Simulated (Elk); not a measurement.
**Which kernel shows the exciton? All-electron spectra of CuCl (Nantokite)**

Aim: the absorption spectrum of CuCl (Nantokite) from independent particles, RPA, two TDDFT kernels and the Bethe-Salpeter equation.

Calculated with Elk 11.2.3 (patched build); PBE with a scissors shift, linear response and BSE, all-electron APW+lo.

The database entry behind the starting cell differs from later determinations by our own check (0.1 to 0.3 % short, probably kX units), so it need not match the best structure at ambient conditions.

### Step 1. Starting point

Symmetry: F-43m, No. 216, cubic system. The conventional cell has a = 5.406 Å, b = 5.406 Å, c = 5.406 Å, α = 90.00°, β = 90.00°, γ = 90.00°. Cu has 4 Cl at 2.34 Å nearest. Nearest to Cl lie 4 Cu at 2.34 Å. Farther neighbours and most contacts between anions are not listed.

Structure file:

```cif
data_structure
_symmetry_space_group_name_H-M 'F-43m'
_symmetry_Int_Tables_number 216
_cell_length_a 5.4057
_cell_length_b 5.4057
_cell_length_c 5.4057
_cell_angle_alpha 90.000
_cell_angle_beta 90.000
_cell_angle_gamma 90.000
_cell_volume 157.96
loop_
_atom_site_label
_atom_site_type_symbol
_atom_site_symmetry_multiplicity
_atom_site_Wyckoff_symbol
_atom_site_fract_x
_atom_site_fract_y
_atom_site_fract_z
_atom_site_occupancy
Cu1 Cu 4 a 0.00000 0.00000 0.00000 1
Cl1 Cl 4 d 0.25000 0.25000 0.75000 1
```

The cell and positions come from the Crystallography Open Database and are kept as given unless a step says otherwise.

### Step 2. Ground state

Contents of elk.in:

```
tasks
  0

xctype
  20

rgkmax
  8.5

gmaxvr
  18.0

lmaxapw
  10

lmaxo
  8

nxlo
  2

lorbcnd
  .true.

autolinengy
  .true.

tshift
  .false.

ngridk
  6 6 6

swidth
  0.0005

maxscl
  80

sppath
  './'

avec
  -0.0000000000 5.1076462559 5.1076462559
  5.1076462559 -0.0000000000 5.1076462559
  5.1076462559 5.1076462559 -0.0000000000

atoms
  2
  'Cu.in'
  1
  0.0000000000 0.0000000000 0.0000000000
  'Cl.in'
  1
  0.2500000000 0.2500000000 0.2500000000
```

Launch:

```console
$ OMP_NUM_THREADS=8 elk > log
```

Numbers of over 12 decimals in the logs are rounded to 6 here.

Log:

```text
┌─────────────────────────┐
│ Elk code version 11.2.3 │
└─────────────────────────┘

All units are atomic (Hartree, Bohr, etc.)

┌─────────────────────────────────────────────────┐
│ Ground-state run starting from atomic densities │
└─────────────────────────────────────────────────┘

Lattice vectors :
  -0.000000000       5.107646256       5.107646256
   5.107646256      -0.000000000       5.107646256
   5.107646256       5.107646256      -0.000000000

Reciprocal lattice vectors :
 -0.6150763965      0.6150763965      0.6150763965
  0.6150763965     -0.6150763965      0.6150763965
  0.6150763965      0.6150763965     -0.6150763965

Unit cell volume      :    266.4970646
Brillouin zone volume :   0.9307802838

Muffin-tin inner radius fraction :   0.1000000000E-01

Nuclei treated as point charges

Species : 1 (Cu)
 parameters loaded from : Cu.in
 name : copper
 nuclear charge    :   -29.00000000
 electronic charge :    29.00000000
 atomic mass :    115837.2717
 muffin-tin radius :    2.281748562
 number of radial points in muffin-tin :    993
 inner part over the whole radius :   0.9884340858E-02
 number on inner part of muffin-tin    :    700
 approximate nuclear radius :   0.7406004541E-04
 number of mesh points to nuclear radius :    337
 atomic positions (lattice), magnetic fields (Cartesian) :
  1 :   0.00000000  0.00000000  0.00000000    0.00000000  0.00000000  0.00000000

Species : 2 (Cl)
 parameters loaded from : Cl.in
 name : chlorine
 nuclear charge    :   -17.00000000
 electronic charge :    17.00000000
 atomic mass :    64626.86550
 muffin-tin radius :    2.091602849
 number of radial points in muffin-tin :    793
 inner part over the whole radius :   0.9951071964E-02
 number on inner part of muffin-tin    :    554
 approximate nuclear radius :   0.6305718926E-04
 number of mesh points to nuclear radius :    253
 atomic positions (lattice), magnetic fields (Cartesian) :
  1 :   0.25000000  0.25000000  0.25000000    0.00000000  0.00000000  0.00000000

Total number of atoms per unit cell :    2
Total muffin-tin volume :    88.09022208
 ratio of muffin-tin to unit cell volume :   0.3305485642

Spin treatment :
 spin-unpolarised

Number of Bravais lattice symmetries :   48
Number of crystal symmetries         :   24
Crystal has no inversion symmetry
Complex Hermitian eigensolver will be used

k-point grid :      6     6     6
k-point offset :    0.000000000       0.000000000       0.000000000
k-point set is reduced with full crystal symmetry group
Total number of k-points :       22

Muffin-tin radius times maximum |G+k| :    8.500000000
 using average radius
Maximum |G+k| for APW functions       :    3.887179054
Maximum (1/2)|G+k|²                   :    7.555080498
Maximum |G| for potential and density :    18.00000000
Constant for pseudocharge density :   10
 order of it for each species :   17  17
[...]
sum of occupied eigenvalues :     -1214.4025568895
 electron kinetic            :      2144.2635865678
 core electron kinetic       :      1943.7585694253
 Coulomb                     :     -4165.5465664637
 Coulomb potential           :     -3236.2402458727
 nuclear-nuclear             :     -292.28742120246
 electron-nuclear            :     -4516.9781210325
 Hartree                     :      643.71897577126
 Madelung                    :     -2547.4264435273
 xc potential                :     -122.42589758459
 exchange                    :     -93.544152877305
 correlation                 :     -2.055018
 electron entropic           :    -0.89914792199214E-05
 total energy                :     -2116.8821602160

Difference between fixed linearisation and Fermi energies (dlefe) :  -0.1147940370

Density of states at Fermi energy :    12.39127966
 (states/Hartree/unit cell)

Estimated indirect band gap :   0.2680009025E-01
 from k-point 1 to k-point 2
Estimated direct band gap   :   0.3064304350E-01
 at k-point 2

Charges :
 core                        :    22.00000000
 valence                     :    24.00000000
 interstitial                :    2.793581983
 muffin-tins (core leakage)
  species : 1 (Cu)
   atom 1                    :    27.72749030     (  0.3301974535E-03)
  species : 2 (Cl)
   atom 1                    :    15.47892772     (  0.3409998945E-04)
 total in muffin-tins        :    43.20641802
 total calculated charge     :    45.99972015
 total charge                :    46.00000000
 error                       :   0.2798486402E-03

[... loops left out ...]

┌──────────────────┐
│ Loop number : 15 │
└──────────────────┘

Energies :
 Fermi                       :     0.150914
 sum of occupied eigenvalues :     -1210.0862856319
 electron kinetic            :      2147.2487895482
 core electron kinetic       :      1943.4212279899
 Coulomb                     :     -4167.9285246064
 Coulomb potential           :     -3232.9125963142
 nuclear-nuclear             :     -292.28742120246
 electron-nuclear            :     -4524.9456607987
 Hartree                     :      649.30455739472
 Madelung                    :     -2551.4722264493
 xc potential                :     -124.42247886586
 exchange                    :     -93.823204064527
 correlation                 :     -2.058307
 electron entropic           :    -0.12806336135900E-11
 total energy                :     -2116.5612457255

Difference between fixed linearisation and Fermi energies (dlefe) :  -0.1113538922

Density of states at Fermi energy :   0.2506386612E-06
 (states/Hartree/unit cell)

Estimated indirect band gap :   0.1986596373E-01
 from k-point 1 to k-point 1
Estimated direct band gap   :   0.1986596373E-01
 at k-point 1

Charges :
 core                        :    22.00000000
 valence                     :    24.00000000
 interstitial                :    2.672044458
 muffin-tins (core leakage)
  species : 1 (Cu)
   atom 1                    :    27.94028127     (  0.3177264599E-03)
  species : 2 (Cl)
   atom 1                    :    15.38767427     (  0.3429100861E-04)
 total in muffin-tins        :    43.32795554
 total calculated charge     :    45.99975034
 total charge                :    46.00000000
 error                       :   0.2496601090E-03

┌──────────────────────────────┐
│ Self-consistent loop stopped │
└──────────────────────────────┘

Warning : core states of species 1 leak from the muffin-tin :   0.3177264599E-03

Wrote STATE.OUT
```

Run time: 9.5 s. Hardware: 8 threads of Arm Neoverse V2, shared host; peak memory 0.22 GiB; 49 s of CPU time.

Gap 0.54 eV, least direct gap 0.54 eV on this mesh.

### Step 3. TB09 potential

The TB09 potential is fitted to give wider gaps than a GGA at the cost of a density functional; the difference of the two least direct gaps sets the scissors shift.

elk.in: that of step 2 with these lines changed.

```diff
@@ -4,3 +4,3 @@
 xctype
-  20
+  100 208 12
 
@@ -18,9 +18,3 @@
 
-nxlo
-  2
-
 lorbcnd
-  .true.
-
-autolinengy
   .true.
@@ -37,3 +31,12 @@
 maxscl
-  80
+  35
+
+mixtype
+  3
+
+epspot
+  1.e-5
+
+epsengy
+  1.0
```

Launch:

```console
$ OMP_NUM_THREADS=8 elk > log
```

Log:

```text
┌─────────────────────────┐
│ Elk code version 11.2.3 │
└─────────────────────────┘

All units are atomic (Hartree, Bohr, etc.)

┌─────────────────────────────────────────────────┐
│ Ground-state run starting from atomic densities │
└─────────────────────────────────────────────────┘

Lattice vectors :
  -0.000000000       5.107646256       5.107646256
   5.107646256      -0.000000000       5.107646256
   5.107646256       5.107646256      -0.000000000

Reciprocal lattice vectors :
 -0.6150763965      0.6150763965      0.6150763965
[...]
muffin-tins (core leakage)
  species : 1 (Cu)
   atom 1                    :    27.88974933     (  0.2675231779E-03)
  species : 2 (Cl)
   atom 1                    :    15.59556420     (  0.3246277983E-04)
 total in muffin-tins        :    43.48531353
 total calculated charge     :    45.99982983
 total charge                :    46.00000000
 error                       :   0.1701711254E-03

Tran-Blaha '09 constant c :    1.334076951

┌──────────────────────────────┐
│ Self-consistent loop stopped │
└──────────────────────────────┘

Warning : core states of species 1 leak from the muffin-tin :   0.2675231779E-03

Wrote STATE.OUT
[key lines of the parts left out:]
total energy                :     -2020.2413913548
```

It took 31 s on 8 threads; peak memory 0.28 GiB.

Gap 1.78 eV, least direct gap 1.78 eV on this mesh. The potential's own target was not met, but the gap had settled. The shift taken is 1.236 eV.

### Step 4. Shifted mesh for spectra

Spectra converge faster on a mesh shifted off the symmetry points, so the states are solved again there.

elk.in: that of step 3 with these lines changed.

```diff
@@ -4,3 +4,3 @@
 xctype
-  100 208 12
+  20
 
@@ -18,3 +18,9 @@
 
+nxlo
+  2
+
 lorbcnd
+  .true.
+
+autolinengy
   .true.
@@ -25,3 +31,3 @@
 ngridk
-  6 6 6
+  4 4 4
 
@@ -31,12 +37,9 @@
 maxscl
-  35
+  80
 
-mixtype
-  3
+vkloff
+  0.05 0.15 0.25
 
-epspot
-  1.e-5
-
-epsengy
-  1.0
+nempty
+  10
```

Launch:

```console
$ OMP_NUM_THREADS=8 elk > log
```

Log:

```text
┌─────────────────────────┐
│ Elk code version 11.2.3 │
└─────────────────────────┘

All units are atomic (Hartree, Bohr, etc.)

┌─────────────────────────────────────────────────┐
│ Ground-state run starting from atomic densities │
└─────────────────────────────────────────────────┘

Lattice vectors :
  -0.000000000       5.107646256       5.107646256
   5.107646256      -0.000000000       5.107646256
   5.107646256       5.107646256      -0.000000000

Reciprocal lattice vectors :
 -0.6150763965      0.6150763965      0.6150763965
[...]
interstitial                :    2.671162336
 muffin-tins (core leakage)
  species : 1 (Cu)
   atom 1                    :    27.94016867     (  0.3177494674E-03)
  species : 2 (Cl)
   atom 1                    :    15.38866899     (  0.3429602001E-04)
 total in muffin-tins        :    43.32883766
 total calculated charge     :    45.99976194
 total charge                :    46.00000000
 error                       :   0.2380629684E-03

┌──────────────────────────────┐
│ Self-consistent loop stopped │
└──────────────────────────────┘

Warning : core states of species 1 leak from the muffin-tin :   0.3177494674E-03

Wrote STATE.OUT
[key lines of the parts left out:]
total energy                :     -2116.5610030637
```

The job ended after 20 s (8 threads; peak memory 0.23 GiB).

Gap 0.74 eV, least direct gap 0.74 eV on this mesh.

### Step 5. Independent particles

The simplest spectrum: a sum over transitions, no local fields.

elk.in: that of step 4 with these lines changed.

```diff
@@ -1,3 +1,4 @@
 tasks
-  0
+  120
+  121
 
@@ -33,8 +34,2 @@
 
-swidth
-  0.0005
-
-maxscl
-  80
-
 vkloff
@@ -44,2 +39,20 @@
   10
+
+swidth
+  0.00551
+
+scissor
+  0.04542
+
+gmaxrf
+  2.5
+
+wplot
+  215 100 0
+  0.0 0.3960
+
+optcomp
+  1 1
+  2 2
+  3 3
```

Launch:

```console
$ OMP_NUM_THREADS=8 elk > log
```

Log:

```text
┌─────────────────────────────────┐
│ Elk code version 11.2.3 started │
└─────────────────────────────────┘

Info(readinput): the functional depends on the density's gradient
 muffin-tin radial points multiplied by    2.00000
 (not where nrmtscf is given)

┌────────────────────┐
│ Current task : 120 │
└────────────────────┘
Info(checkmt): changed muffin-tin radius of species 1 (Cu) from   2.4000 to   2.2817
Info(checkmt): changed muffin-tin radius of species 2 (Cl) from   2.2000 to   2.0916

Info(genpmat): 1 of 64 k-points
Info(genpmat): 2 of 64 k-points
[... further progress lines ...]

Info(writepmat):
 momentum matrix elements written to file PMAT.OUT

┌────────────────────┐
│ Current task : 121 │
└────────────────────┘
Info(dielectric): 1 of 64 k-points
Info(dielectric): 4 of 64 k-points
[... further progress lines ...]

Info(dielectric):
 dielectric tensor written to EPSILON_ij.OUT
 optical conductivity written to SIGMA_ij.OUT
 for components
  i = 1, j = 1
  i = 2, j = 2
  i = 3, j = 3

┌──────────────────┐
│ Elk code stopped │
└──────────────────┘
```

Wall time 1.4 s (8 threads); peak memory 0.15 GiB.

ε(0) = 5.00, tallest peak 6.85 at 10.32 eV.

### Step 6. RPA with local fields

Local fields come in through the Hartree kernel.

elk.in: that of step 5 with these lines changed.

```diff
@@ -1,4 +1,3 @@
 tasks
-  120
-  121
+  320
 
@@ -47,3 +46,3 @@
 gmaxrf
-  2.5
+  1.5
 
@@ -57,2 +56,5 @@
   3 3
+
+fxctype
+  1
```

Launch:

```console
$ OMP_NUM_THREADS=8 elk > log
```

Log:

```text
┌─────────────────────────────────┐
│ Elk code version 11.2.3 started │
└─────────────────────────────────┘

Info(readinput): the functional depends on the density's gradient
 muffin-tin radial points multiplied by    2.00000
 (not where nrmtscf is given)

┌────────────────────┐
│ Current task : 320 │
└────────────────────┘
Info(checkmt): changed muffin-tin radius of species 1 (Cu) from   2.4000 to   2.2817
Info(checkmt): changed muffin-tin radius of species 2 (Cl) from   2.2000 to   2.0916
Info(tddftlr): 1 of 64 k-points
Info(tddftlr): 5 of 64 k-points
[... further progress lines ...]

Info(tddftlr):
 Dielectric tensor written to EPSILON_TDDFT_ij.OUT
 Inverse written to EPSINV_TDDFT_ij.OUT
 Macroscopic part written to EPSM_TDDFT_ij.OUT
 for components
  i = 1, j = 1
  i = 2, j = 2
  i = 3, j = 3

 Faraday angle parameters Δδ and Δβ written to FARADAY.OUT
 MOKE Kerr angle written to KERR_TDDFT.OUT
 Magnetic linear dichroism (MLD) spectrum written to MLD.OUT

 Note that the q-vector is zero and therefore the head of the
 tensor is a 3 × 3 matrix and the wings are 3 × ngrf matrices

┌──────────────────┐
│ Elk code stopped │
└──────────────────┘
```

Wall time 2.5 s (8 threads); peak memory 0.15 GiB.

ε(0) = 4.67, tallest peak 5.74 at 10.37 eV.

### Step 7. Bootstrap kernel

The bootstrap kernel is long-ranged and tied to the screening, and can bind an exciton.

elk.in: that of step 6 with these lines changed.

```diff
@@ -58,3 +58,3 @@
 fxctype
-  1
+  210
```

Launch:

```console
$ OMP_NUM_THREADS=8 elk > log
```

Log:

```text
┌─────────────────────────────────┐
│ Elk code version 11.2.3 started │
└─────────────────────────────────┘

Info(readinput): the functional depends on the density's gradient
 muffin-tin radial points multiplied by    2.00000
 (not where nrmtscf is given)

┌────────────────────┐
│ Current task : 320 │
└────────────────────┘
Info(checkmt): changed muffin-tin radius of species 1 (Cu) from   2.4000 to   2.2817
Info(checkmt): changed muffin-tin radius of species 2 (Cl) from   2.2000 to   2.0916
Info(tddftlr): 1 of 64 k-points
Info(tddftlr): 5 of 64 k-points
[... further progress lines ...]
Info(tddftlr): done 10 bootstrap iterations
 head of matrix v⁻¹⸍² f_xc v⁻¹⸍² :   0.1656073111
  multiplied by -4π gives α :   -2.081082848

Info(tddftlr):
 Dielectric tensor written to EPSILON_TDDFT_ij.OUT
 Inverse written to EPSINV_TDDFT_ij.OUT
 Macroscopic part written to EPSM_TDDFT_ij.OUT
 for components
  i = 1, j = 1
  i = 2, j = 2
  i = 3, j = 3

 Faraday angle parameters Δδ and Δβ written to FARADAY.OUT
 MOKE Kerr angle written to KERR_TDDFT.OUT
 Magnetic linear dichroism (MLD) spectrum written to MLD.OUT

 Note that the q-vector is zero and therefore the head of the
 tensor is a 3 × 3 matrix and the wings are 3 × ngrf matrices

┌──────────────────┐
│ Elk code stopped │
└──────────────────┘
```

The job ended after 3.6 s (8 threads; peak memory 0.15 GiB).

ε(0) = 5.37, tallest peak 6.46 at 1.95 eV.

### Step 8. Adiabatic LDA kernel

A local kernel lacks the 1/q² term that binds excitons in a solid.

elk.in: that of step 7 with these lines changed.

```diff
@@ -58,3 +58,3 @@
 fxctype
-  210
+  3
```

Launch:

```console
$ OMP_NUM_THREADS=8 elk > log
```

Log:

```text
┌─────────────────────────────────┐
│ Elk code version 11.2.3 started │
└─────────────────────────────────┘

Info(readinput): the functional depends on the density's gradient
 muffin-tin radial points multiplied by    2.00000
 (not where nrmtscf is given)

┌────────────────────┐
│ Current task : 320 │
└────────────────────┘
Info(checkmt): changed muffin-tin radius of species 1 (Cu) from   2.4000 to   2.2817
Info(checkmt): changed muffin-tin radius of species 2 (Cl) from   2.2000 to   2.0916
Info(tddftlr): 1 of 64 k-points
Info(tddftlr): 3 of 64 k-points
[... further progress lines ...]

Info(tddftlr):
 Dielectric tensor written to EPSILON_TDDFT_ij.OUT
 Inverse written to EPSINV_TDDFT_ij.OUT
 Macroscopic part written to EPSM_TDDFT_ij.OUT
 for components
  i = 1, j = 1
  i = 2, j = 2
  i = 3, j = 3

 Faraday angle parameters Δδ and Δβ written to FARADAY.OUT
 MOKE Kerr angle written to KERR_TDDFT.OUT
 Magnetic linear dichroism (MLD) spectrum written to MLD.OUT

 Note that the q-vector is zero and therefore the head of the
 tensor is a 3 × 3 matrix and the wings are 3 × ngrf matrices

┌──────────────────┐
│ Elk code stopped │
└──────────────────┘
```

Run time: 4.8 s. Hardware: 8 threads; peak memory 0.16 GiB.

ε(0) = 4.79, tallest peak 5.95 at 10.32 eV.

### Step 9. Inverse dielectric matrix

The static inverse dielectric matrix screens the electron-hole attraction in the next steps.

elk.in: that of step 8 with these lines changed.

```diff
@@ -1,3 +1,3 @@
 tasks
-  320
+  180
 
@@ -46,3 +46,3 @@
 gmaxrf
-  1.5
+  2.5
 
@@ -56,5 +56,2 @@
   3 3
-
-fxctype
-  3
```

Launch:

```console
$ OMP_NUM_THREADS=8 elk > log
```

Log:

```text
┌─────────────────────────────────┐
│ Elk code version 11.2.3 started │
└─────────────────────────────────┘

Info(readinput): the functional depends on the density's gradient
 muffin-tin radial points multiplied by    2.00000
 (not where nrmtscf is given)

┌────────────────────┐
│ Current task : 180 │
└────────────────────┘
Info(checkmt): changed muffin-tin radius of species 1 (Cu) from   2.4000 to   2.2817
Info(checkmt): changed muffin-tin radius of species 2 (Cl) from   2.2000 to   2.0916

Info(epsinv): 1 of 10 q-points
Info(epsinv): 2 of 10 q-points
[... further progress lines ...]

Info(writeepsinv):
 inverse RPA dielectric function, ϵ⁻¹(G,G',q,w), written to EPSINV.OUT

┌──────────────────┐
│ Elk code stopped │
└──────────────────┘
```

The job ended after 33 s (8 threads; peak memory 0.16 GiB).

[end of part 1 of 2]

[Paths, hosts, dates, memory and timing lines, banners, echoed tables and standing remarks are left out of the program output.]

[Logs are printed without paths, hosts, clocks, repeated set-up lines and the standing remarks that a program may print on its own settings, such as how far it seeks lower states.]

[Runs of the session that timed out or met a known fault of the program may be left out.]

[Hosts, paths, dates, database ids (printed as entryN), source tags and the programs' standing remarks are cut or masked in the printed files.]
